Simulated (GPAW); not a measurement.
Planning a run of GPAW 26.7.0 on LiF (Griceite). The input:

```python
import json
import numpy as np
from gpaw.mpi import world
from gpaw.response.g0w0 import G0W0

gw = G0W0('full.gpw',
    filename='gw',
    kpts=[0],
    bands=(0, 8),
    ecut=125,
    nbands=51,
    integrate_gamma='WS',
    ppa=True)
gw.calculate()
res = {mode: {k: v for k, v in r.items() if k != 'sigma_eskwn'}
       for mode, r in gw.all_results.items()}

if world.rank == 0:
    with open('result.json', 'w') as f:
        json.dump(res, f, default=lambda x: x.tolist())
```

```sh
mpirun -n 4 gpaw python run.py
```

The stored states that it reads are on a 6×6×6 mesh. Symmetry: Fm-3m, No. 225, cubic system. The conventional cell has a = 4.028 Å, b = 4.028 Å, c = 4.028 Å, α = 90.00°, β = 90.00°, γ = 90.00°. Li has 6 F at 2.01 Å nearest. Nearest to F lie 6 Li at 2.01 Å. Farther neighbours and most contacts between anions are not listed.

Q: Estimate wall time and host memory on 4 MPI ranks of Arm Neoverse V1, shared host.

It took 22 s; on shared hardware allow 11 s to 44 s. Peak host memory was 0.77 GiB.

The screening grows as filled bands × empty bands × pairs of k points, times the square of the screening basis for the matrix.

[Paths, hosts, dates, memory and timing lines, banners, echoed tables and standing remarks are left out of the program output.]

[Logs are printed without paths, hosts, clocks, repeated set-up lines and the standing remarks that a program may print on its own settings, such as how far it seeks lower states.]

[Runs of the session that timed out or met a known fault of the program may be left out.]

[Hosts, paths, dates, database ids (printed as entryN), source tags and the programs' standing remarks are cut or masked in the printed files.]
